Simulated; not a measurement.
# LuBrO (layers cut from the bulk crystal): the gap up the ladder of methods

Which level of theory is worth its cost for the gap of LuBrO (layers cut from the bulk crystal)?

Calculated with an electronic-structure code; density functionals, hybrids and G0W0, plane waves, PAW.

In doubt: one-shot GW on d or f shells is unsure (step 5), so the values of those runs are not to be relied on.

## Step 1: Starting point

The cell holds 6 atoms: 2 Br, 2 Lu and 2 O. Its edges and angles: a = 3.697 Å, b = 3.697 Å, c = 34.200 Å, α = 90.0°, β = 90.0°, γ = 90.0°. It derives from LuBrO. Vacuum lies along c.

The structure was relaxed with PBEsol-D3(BJ). At the settings of the band run the largest force is still 0.08 eV/Å. The runs that relaxed it are not among those shown. Spin-orbit coupling is left out unless a step names it. The Coulomb interaction is cut off across the vacuum.

## Step 2: PBEsol on the 6×6×1 mesh

Levels along a band path, at the cheap level, show where the edges lie and whether the meshes to come will hold them.

This step: DFT, PBEsol, plane waves, PAW; PAW set soft_1.

The input, input.yaml:

```yaml
crystal:
  lattice:
    - [3.696852347, 0.0, 0.0]
    - [0.0, 3.696852347, 0.0]
    - [0.0, 0.0, 34.2]
  atoms:
    - { symbol: Br, position: [0.5, 0.0, 0.4197104177] }
    - { symbol: Lu, position: [0.0, 0.5, 0.467370473] }
    - { symbol: O, position: [0.5, 0.5, 0.5] }
    - { symbol: O, position: [0.0, 0.0, 0.5] }
    - { symbol: Lu, position: [0.5, 0.0, 0.532629527] }
    - { symbol: Br, position: [0.0, 0.5, 0.5802895823] }
  periodic: [true, true, false]
kpoints:
  mp_grid: { grid: [6, 6, 1] }
  band_path:
    path: [[0, 0, 0], [0.5, 0, 0], [0.5, 0.5, 0], [0, 0.5, 0], [0, 0, 0]]
    npoints: 10
hamiltonian:
  xc: pbesol
  pseudopotentials: { kind: paw, paw: { folder: soft_1 }, xc_functional: pbe }
scf:
  occupations: { method: fermi_dirac, width: 0.02 }
  n_extra_bands: 6
output:
  eigenvalues: true
  forces: true
  stress: true
  write_density: true
  write_potential: true
  elf: true
  volumetric_format: npy
```

Command:

```
> dft run input.yaml --threads 3 --pin off --max-ram 92160MiB --backend cuda --events-out ev --progress --plain --runs-dir out --devices 1 --max-vram 13GiB
```

Numbers of over 12 decimals in the logs are rounded to 6 here.

Output:

```text
scf.n_extra_bands = 6 over 38 filled bands (N_el = 76.0): the run solves 44 bands
GPUs: using 1 of 1 available (devices: 1).
Engine: dft, x86_64-unknown-linux-gnu
Pseudopotentials: kind: paw
Pseudopotential: Br, paw, valence charge 7, recommended cutoff 420 eV (normal), soft_1/Br.paw
Pseudopotential: Lu, paw, valence charge 25, recommended cutoff 420 eV (normal), soft_1/Lu.paw
Pseudopotential: O, paw, valence charge 6, recommended cutoff 420 eV (normal), soft_1/O.paw
Functional definition: PBEsol
  exchange = pbesol_x
  correlation = pbesol_c
device memory: the entry about to start is reckoned to put 5.7 GiB on a device that reports 6.6 GiB free
GPU FFT provider: cuFFT
GPU libraries: cuBLAS 13.8.2, cuFFT 12.4.0, cuSOLVER 12.3.4
Crystal: 6 atoms, lattice volume = 467.402 Å³
Basis set: ecut = 420 eV, 9147 PW (Γ), exchange–correlation on 50×50×480 points (8 copies of the dense FFT grid, shifted against one another)
Bands: 44, of which v1, the nominal top of the filled ones, is band 38 counted from 1 (37 counted from 0)
Symmetry: 16 space group operations
Space group: P4/nmm (ITA 129), of the structure as read, at distance tolerance 7.8e-5 Å
k-points: 10 of 36
Non-local potential: Br, projectors of the file, l = 0: 2, l = 1: 2, l = 2: 2
Non-local potential: Lu, projectors of the file, l = 0: 3, l = 1: 2, l = 2: 2, l = 3: 3
Non-local potential: O, projectors of the file, l = 0: 2, l = 1: 2, l = 2: 1
PAW form: soft (Blöchl's): semilocal exchange-correlation on the pseudo side does not see the compensation charge
PAW frozen core: Br, regenerated for the run's functional, and the local potential with it (the file was generated under x = pbe(κ = 0.804, μ = 0.219515), c = pbe(β = 0.066725))
PAW frozen core: Lu, regenerated for the run's functional, and the local potential with it (the file was generated under x = pbe(κ = 0.804, μ = 0.219515), c = pbe(β = 0.066725))
PAW frozen core: O, regenerated for the run's functional, and the local potential with it (the file was generated under x = pbe(κ = 0.804, μ = 0.219515), c = pbe(β = 0.066725))
PAW one-centre angular grid: Br, 110 points (default); XC on 64 Gauss nodes
PAW one-centre angular grid: Lu, 590 points (default); XC on 64 Gauss nodes
PAW one-centre angular grid: O, 110 points (default); XC on 64 Gauss nodes
Initial density: superposition of atomic densities (neutral atoms: chi_scale 0, normalization atom)
Initial wavefunctions: pseudopotential atomic-orbital guess
GPU buffer pool allocated for 150000 grid points (all kernels)
GPU transforms: local potential and band sums: pruned to the plane-wave sphere, on 25×25×240
Functional: x = pbesol(κ = 0.804, μ = 0.123457), c = pbesol(β = 0.046)
SCF iter   1: F=—  HF=-35836.230632 eV  |F-HF|=—  |Δ(HF+E_count)|=         —  Δρ=5.56e-2  dr2=1.93e1  ethr=3.10e-3  ⟨swp⟩=13.2  Hψ=2891  notcnv=0
preconditioner: auto → Resta (q_TF=auto, 2.016 Å⁻¹)  ε∞=2.1  [insulator: Δε(μ)=4.467 eV  Ē_g=13.930 eV  σ=0.020 eV  W_gap=1.00  n_scr=64 (ndim 8)  ℏωp=14.6 eV  f_vac=0.742  D(μ)=0.00/eV (n_scr^D=0)  ε∞_Penn≈2.1  vacuum switching on, ρ_ref=1.4e-2 e/Å³]
SCF iter   2: F=—  HF=-35831.783924 eV  |F-HF|=—  |Δ(HF+E_count)|=    4.45e0  Δρ=3.42e-2  dr2=3.13e0  ethr=3.10e-3  ⟨swp⟩=7.7  Hψ=1432  notcnv=0  defer=18
SCF iter   3: F=—  HF=-35831.126328 eV  |F-HF|=—  |Δ(HF+E_count)|=   6.58e-1  Δρ=9.11e-3  dr2=3.32e-1  ethr=3.10e-3  ⟨swp⟩=4.6  Hψ=1082  notcnv=0  defer=17
SCF iter   4: F=—  HF=-35831.108003 eV  |F-HF|=—  |Δ(HF+E_count)|=   1.83e-2  Δρ=4.58e-3  dr2=8.20e-2  ethr=4.37e-4  ⟨swp⟩=5.3  Hψ=1205  notcnv=0  defer=17
SCF iter   5: F=—  HF=-35831.057119 eV  |F-HF|=—  |Δ(HF+E_count)|=   5.09e-2  Δρ=1.71e-3  dr2=1.67e-2  ethr=1.08e-4  ⟨swp⟩=4.6  Hψ=1201  notcnv=0  defer=17
SCF iter   6: F=—  HF=-35831.053394 eV  |F-HF|=—  |Δ(HF+E_count)|=   3.72e-3  Δρ=7.65e-4  dr2=3.35e-3  ethr=2.20e-5  ⟨swp⟩=5.0  Hψ=1139  notcnv=0  defer=17
SCF iter   7: F=—  HF=-35831.052951 eV  |F-HF|=—  |Δ(HF+E_count)|=   4.44e-4  Δρ=1.11e-4  dr2=7.58e-5  ethr=4.41e-6  ⟨swp⟩=2.4  Hψ=802  notcnv=0  defer=17
SCF iter   8: F=—  HF=-35831.052833 eV  |F-HF|=—  |Δ(HF+E_count)|=   1.17e-4  Δρ=3.50e-5  dr2=4.64e-6  ethr=9.97e-8  ⟨swp⟩=3.2  Hψ=1086  notcnv=0  defer=17
SCF iter   9: F=—  HF=-35831.052837 eV  |F-HF|=—  |Δ(HF+E_count)|=   3.71e-6  Δρ=1.48e-5  dr2=1.28e-6  ethr=6.10e-9  ⟨swp⟩=3.0  Hψ=1060  notcnv=0  defer=17
SCF iter  10: F=-35831.052837 eV  HF=-35831.052837 eV  |F-HF|=4.90e-8  |Δ(HF+E_count)|=   7.54e-8  Δρ=4.02e-6  dr2=8.21e-8  ethr=1.32e-10  ⟨swp⟩=29.5  Hψ=7015  notcnv=0
SCF 1 converged in 10 iterations: F = -35831.052837 eV  dr2 = 8.21e-8
[...]
device memory: the entry about to start is reckoned to put 4.2 GiB on a device that reports 7.0 GiB free
NSCF: frozen V_eff on 41 k-points
SCF converged after 10 iterations
Free energy (F): -35831.052837 eV
Harris-Foulkes:  -35831.052837 eV  (|F-HF|=4.90e-8)
Internal energy: -35831.052837 eV  (E = F + TS)
E sigma→0 (E₀):  -35831.052837 eV
Fermi energy:    -4.897371 eV
--- Per-component energies (eV) ---
  E_band       = -1270.032363
  E_kinetic    = 1445.821801
  E_local      = -273953.033727  (includes V_loc(G=0)·N_el)
  E_nonlocal   = 1581.472198
  E_hartree    = 135056.429441
  E_xc         = -948.660684
  E_vxc        = -910.135151  (∫ρ·V_xc dr)
  E_paw        = -19453.609525  (= ΣΔE_a)
  E_vpaw       = 453.004981  (= ΣTr[D̂ρ^β])
  E_aug_tail   = 0.001538  (compensation charges beyond the density's cutoff)
  E_ewald      = 120437.887235
  E_core_change = 2.638887  (= ΣΔE_core)
  E_smearing   = -0.000000  (= −TS)
  E_closure    = 0.000000  (closes the sum)
  Σ components = -35831.052837   (vs F -35831.052837, Δ=0.00e0)
--- Forces (eV/Å), atoms counted from 1 ---
  atom   1  Br     0.00000000     0.00000000    -0.07584456
  atom   2  Lu     0.00000000     0.00000000    -0.03496062
  atom   3  O      0.00000000     0.00000000     0.00000000
  atom   4  O      0.00000000     0.00000000     0.00000000
  atom   5  Lu     0.00000000     0.00000000     0.03496062
  atom   6  Br     0.00000000     0.00000000     0.07584456
  max |Σ_I F_I| component: 1.39e-17 eV/Å
--- 2D stress c σ (N/m, compression-positive) ---
        1.332181       0.000000       0.000000
        0.000000       1.332181       0.000000
        0.000000       0.000000       0.000000
  P = ½ c Tr σ = 1.3322 N/m
--- Band table (eV; the first three rows and the last of 10) ---
  k-point 0: bands = [... 34 lower, -7.6262, -7.5205, -7.0746, -7.0746, -2.7350, -2.5440, -1.5525 (-1.5525°), -1.1750 (-1.1750°), ... 2 higher]
  k-point 1: bands = [... 34 lower, -7.6019, -7.4685, -7.4060, -7.1520, -2.0680, -1.8268, -1.0880 (-1.0880°), -0.9746 (-0.9746°), ... 2 higher]
  k-point 2: bands = [... 34 lower, -7.6270, -7.5522, -7.4999, -7.2243, -1.3351, -1.3324, -1.0349, -0.8800, ... 2 higher]
  k-point 9: bands = [... 34 lower, -7.7623, -7.7623, -7.4858, -7.4858, -2.1300, -2.1300, -0.5598, -0.5598, ... 2 higher]
  ° read free of the cell's end (the report's vacuum.weakly_bound_levels)
```

Elapsed: 19 s, on 1 × NVIDIA H100 80GB HBM3 (shared by 6 runs) with 3 threads of AMD EPYC 7R13 (Zen 3), shared host; peak memory 1.1 GiB.

The column dr2 measures how far the density is from self-consistency, as an energy; F and HF (Harris–Foulkes) agree once it is small.

This step gave:

- filled bands: 38
- gap: 4.340 eV
- valence top at: Γ
- conduction bottom at: Γ
- least direct gap: 4.340 eV
- cell height: 34.2 Å
- thickness between outer atoms: 5.492 Å
- ionisation potential (top face): 7.075 eV
- electron affinity (top face): 2.735 eV

The gap is direct, at Γ.

## Step 3: PBEsol+SOC on the 6×6×1 mesh

The many-body steps leave out spin-orbit coupling, so its effect is taken from a two-component run, with twice the bands.

This step: DFT, PBEsol with spin-orbit coupling, plane waves, PAW; PAW set soft_1.

The input, input.yaml:

```yaml
crystal:
  lattice:
    - [3.696852347, 0.0, 0.0]
    - [0.0, 3.696852347, 0.0]
    - [0.0, 0.0, 34.2]
  atoms:
    - { symbol: Br, position: [0.5, 0.0, 0.4197104177] }
    - { symbol: Lu, position: [0.0, 0.5, 0.467370473] }
    - { symbol: O, position: [0.5, 0.5, 0.5] }
    - { symbol: O, position: [0.0, 0.0, 0.5] }
    - { symbol: Lu, position: [0.5, 0.0, 0.532629527] }
    - { symbol: Br, position: [0.0, 0.5, 0.5802895823] }
  periodic: [true, true, false]
kpoints:
  mp_grid: { grid: [6, 6, 1] }
  band_path:
    path: [[0.0, 0.0, 0.0], [0.5, 0.0, 0.0], [0.5, 0.5, 0.0], [0.0, 0.5, 0.0]]
    npoints: 1
hamiltonian:
  xc: pbesol
  pseudopotentials: { kind: paw_fr, paw: { folder: soft_1 }, xc_functional: pbe }
scf:
  occupations: { method: fixed }
  n_extra_bands: 12
magnetization:
  noncollinear: true
  spin_orbit: true
output:
  eigenvalues: true
  forces: true
  stress: true
```

Output:

```text
[...]
GPUs: using 1 of 1 available (devices: 1).
[...]
non-collinear run that drives no moment, with spin-orbit: no starting moment large enough to seed its density (crystal.atoms[].spin), no starting occupations that ask for one, no magnetisation constraint and no magnetic field, so the semilocal B_xc is pinned to zero
[...]
GPU FFT provider: cuFFT
GPU libraries: cuBLAS 13.8.2, cuFFT 12.4.0, cuSOLVER 12.3.4
Crystal: 6 atoms, lattice volume = 467.402 Å³
Basis set: ecut = 420 eV, 9147 PW (Γ), exchange–correlation on 50×50×480 points (8 copies of the dense FFT grid, shifted against one another)
Bands: 88, of which v1, the nominal top of the filled ones, is band 76 counted from 1 (75 counted from 0)
Symmetry: 16 space group operations + 16 with time reversal
[...]
k-points: 10 of 36
[...]
atom   3  O      0.00000000     0.00000000     0.00000000
  atom   4  O      0.00000000     0.00000000    -0.00000000
  atom   5  Lu     0.00000000     0.00000000     0.01466042
  atom   6  Br     0.00000000     0.00000000     0.06956960
  max |Σ_I F_I| component: 0.00e0 eV/Å
--- 2D stress c σ (N/m, compression-positive) ---
        1.174342       0.000000       0.000000
        0.000000       1.174342       0.000000
        0.000000       0.000000       0.000000
  P = ½ c Tr σ = 1.1743 N/m
--- Band table (eV; the first three rows and the last of 10) ---
  k-point 0: bands = [... 72 lower, -7.1091, -7.1091, -6.9350, -6.9350, -2.7379, -2.7379, -2.5493, -2.5493, ... 8 higher]
  k-point 1: bands = [... 72 lower, -7.3243, -7.3243, -7.0844, -7.0844, -2.0926, -2.0926, -1.8169, -1.8169, ... 8 higher]
  k-point 2: bands = [... 72 lower, -7.3827, -7.3827, -7.1645, -7.1645, -1.4410, -1.4410, -1.2732, -1.2732, ... 8 higher]
  k-point 9: bands = [... 72 lower, -7.3848, -7.3848, -7.3848, -7.3848, -2.1511, -2.1511, -2.1511, -2.1511, ... 8 higher]
  ° read free of the cell's end (the report's vacuum.weakly_bound_levels)
[key lines of the parts left out:]
SCF converged after 10 iterations
Magnetization: |M| = 0.0000 μB,  M = (+0.0000, +0.0000, +0.0000) μB
Free energy (F): -35865.257652 eV
Fermi energy:    -6.935023 eV
```

It took 21 s on 1 × NVIDIA H100 80GB HBM3 (shared by 6 runs) with 3 threads; peak memory 1.2 GiB; 41 s of CPU time.

This step gave:

| Quantity | Value |
| --- | --- |
| gap | 4.197 eV |
| valence top at | Γ |
| conduction bottom at | Γ |
| least direct gap | 4.197 eV |
| cell height | 34.2 Å |
| thickness between outer atoms | 5.492 Å |
| ionisation potential (top face) | 6.935 eV |
| electron affinity (top face) | 2.738 eV |

The gap stands −0.14 eV against PBEsol.

## Step 4: HSE06 on the 6×6×1 mesh

The screened hybrid is the usual rung above semilocal functionals: a quarter of exact exchange, cut off beyond a few ångström.

This step: DFT, HSE06, plane waves, PAW; PAW set soft_1.

input.yaml, the sections that differ from step 3:

```yaml
hamiltonian:
  xc: hse06
  pseudopotentials: { kind: paw, paw: { folder: soft_1 } }
scf:
  occupations: { method: fixed }
  n_extra_bands: 6
output:
  eigenvalues: true
# crystal, kpoints: as in step 3
# magnetization: removed
```

Output:

```text
[...]
GPUs: using 1 of 1 available (devices: 1).
[...]
davidson cushion auto → on  (no smearing: the cushion is to keep the highest requested band from converging to the state above it; pin scf.eigensolver.cushion to override)
[...]
GPU FFT provider: cuFFT
GPU libraries: cuBLAS 13.8.2, cuFFT 12.4.0, cuSOLVER 12.3.4
Crystal: 6 atoms, lattice volume = 467.402 Å³
Basis set: ecut = 420 eV, 9147 PW (Γ)
[...]
k-point 0: bands = [... 34 lower, -8.4565, -8.4258, -7.9937, -7.9937, -2.1332, -1.9722, -0.9610, -0.3997, ... 2 higher]
  k-point 1: bands = [... 34 lower, -8.4570, -8.4230, -8.3698, -8.0374, -1.4706, -1.2694, -0.4698, -0.1430, ... 2 higher]
  k-point 2: bands = [... 34 lower, -8.6006, -8.5499, -8.3122, -8.0731, -0.7831, -0.7360, -0.2662, -0.1098, ... 2 higher]
  k-point 9: bands = [... 34 lower, -8.6740, -8.6740, -8.6737, -8.6737, -1.5959, -1.5959, 0.2539, 0.2539, ... 2 higher]
  the weakly bound empty levels are not read free of the cell's end (exact_exchange)
[key lines of the parts left out:]
Free energy (F): -36182.954497 eV
Fermi energy:    -7.993673 eV
```

Elapsed: 93 s, on 1 × NVIDIA H100 80GB HBM3 (shared by 6 runs) with 3 threads; peak memory 1.9 GiB; 1.9 min of CPU time.

This step gave:

| Item | Value |
| --- | --- |
| gap | 5.860 eV |
| valence top at | Γ |
| conduction bottom at | Γ |
| least direct gap | 5.860 eV |
| ionisation potential (top face) | 7.994 eV |
| electron affinity (top face) | 2.133 eV |

The gap stands +1.52 eV against PBEsol.

## Step 5: G0W0@PBEsol, 6×6×1 mesh, 556 empty bands, screening to 65 eV, PAW set soft_1 files

Now the one-shot GW correction: screening in the RPA, then the self-energy of the levels asked for. This step takes PAW set soft_1 files.

This step: G0W0 on PBEsol, plane waves, PAW; PAW set soft_1.

Changes to input.yaml since step 4:

```diff
@@ -15,12 +15,13 @@
   mp_grid: { grid: [6, 6, 1] }
-  band_path:
-    path: [[0.0, 0.0, 0.0], [0.5, 0.0, 0.0], [0.5, 0.5, 0.0], [0.0, 0.5, 0.0]]
-    npoints: 1
 hamiltonian:
-  xc: hse06
-  pseudopotentials: { kind: paw, paw: { folder: soft_1 } }
+  xc: pbesol
+  pseudopotentials: { kind: paw, paw: { folder: soft_1 }, xc_functional: pbe }
 scf:
   occupations: { method: fixed }
-  n_extra_bands: 6
-output:
-  eigenvalues: true
+  convergence: { dr2_threshold: 1.0e-10 }
+gw:
+  n_empty_bands: 556
+  ecut_chi: 65.0
+  qp_bands: [v2, c2]
+  qp_kpoints: band_edges
+  screening: { model: contour_deformation }
```

Output:

```text
GPUs: using 1 of 1 available (devices: 1).
[...]
GPU FFT provider: cuFFT
GPU libraries: cuBLAS 13.8.2, cuFFT 12.4.0, cuSOLVER 12.3.4
Crystal: 6 atoms, lattice volume = 467.402 Å³
Basis set: ecut = 420 eV, 9147 PW (Γ)
Bands: 46, of which v1, the nominal top of the filled ones, is band 38 counted from 1 (37 counted from 0)
Symmetry: 16 space group operations
[...]
k-points: 10 of 36
[...]
1    40     -1.8266    -7.3488    -3.4407   -11.9038  0.8339    -0.6993    -0.7124  root
[...]
9    37     -7.4859   -35.9804     5.3727   -29.1097  0.7735    -9.0141    -8.9838  root
     9    38     -7.4859   -35.9804     5.3727   -29.1097  0.7735    -9.0141    -8.9838  root
     9    39     -2.1298    -6.2923    -3.5472   -10.9073  0.8307    -1.0496    -1.0620  root
     9    40     -2.1298    -6.2923    -3.5472   -10.9073  0.8307    -1.0496    -1.0620  root
[key lines of the parts left out:]
SCF converged after 13 iterations
Free energy (F): -35831.052893 eV
Fermi energy:    -7.074610 eV
```

Wall time 2.4 min (1 × NVIDIA H100 80GB HBM3 (shared by 6 runs) with 3 threads); peak memory 2.6 GiB; 4.1 min of CPU time.

This step gave:

* bands summed: 594
* plane waves in the screening matrix: 593
* G0W0 gap on the mesh: 6.588 eV
* k of the valence top: 0, 0, 0
* k of the conduction bottom: 0, 0, 0
* starting gap on the mesh: 4.340 eV
* least direct G0W0 gap on the computed points: 6.588 eV

The gap on the mesh goes from 4.34 eV to 6.59 eV, a correction of +2.25 eV. Between the two edge states, bare exchange in place of the xc potential would open the gap by 9.61 eV, and correlation takes back 7.36 eV.

## Step 6: Gap and cost by level

Times are wall times on 1 × NVIDIA H100 80GB HBM3 (shared by 6 runs) with 3 threads of AMD EPYC 7R13 (Zen 3), shared host, good to a factor of about two. G0W0 rows are gaps on the mesh, lowered by the amount that the mesh misses the start's edges, a rough step that assumes the same correction there, and left as they are where G0W0 moved an edge. Each GW time includes its own self-consistent start, and the row with a band path holds that path's cost.

```csv
level,mesh,"empty bands, cutoff",gap (eV),least direct gap (eV),time
PBEsol,6×6×1,-,4.34,4.34,19 s
PBEsol+SOC,6×6×1,-,4.20,4.20,21 s
HSE06,6×6×1,-,5.86,5.86,93 s
G0W0@PBEsol,6×6×1,"556, 65 eV",6.59,-,2.4 min
```

## Step 7: Summary of results

```
PBEsol           : 4.34 eV
PBEsol+SOC       : 4.20 eV
HSE06            : 5.86 eV
G0W0@PBEsol      : 6.59 eV (594 bands)
how G0W0 is read : gap on the mesh, lowered by the amount that the mesh misses the start's edges, a rough step that assumes the same correction there
known limits     : not at the basis limit; coarse mesh for a sheet; no spin-orbit coupling
```

No functional comes within 0.25 eV of G0W0@PBEsol. Of the functionals, HSE06 lies nearest G0W0@PBEsol (−0.73 eV). Spin-orbit coupling changes the PBEsol gap by −0.14 eV; only rows marked SOC hold it. Bands and cutoff are finite, so the gap is not at the basis limit. The miss can reach some tenths of an eV and take either sign; the mesh is an error of its own. The mesh in the plane is coarse for a sheet; gap and any exciton binding can still move on denser ones.

[Paths, hosts, dates, memory and timing lines, banners, echoed tables and standing remarks are left out of the program output.]

[Logs are printed without paths, hosts, clocks, repeated set-up lines and the standing remarks that a program may print on its own settings, such as how far it seeks lower states.]

[Runs of the session that timed out or met a known fault of the program may be left out.]

[Cells called generated may have been cut or substituted from an entry of the Crystallography Open Database or the Materials Project.]

[Hosts, paths, dates, database ids (printed as entryN), source tags and the programs' standing remarks are cut or masked in the printed files.]
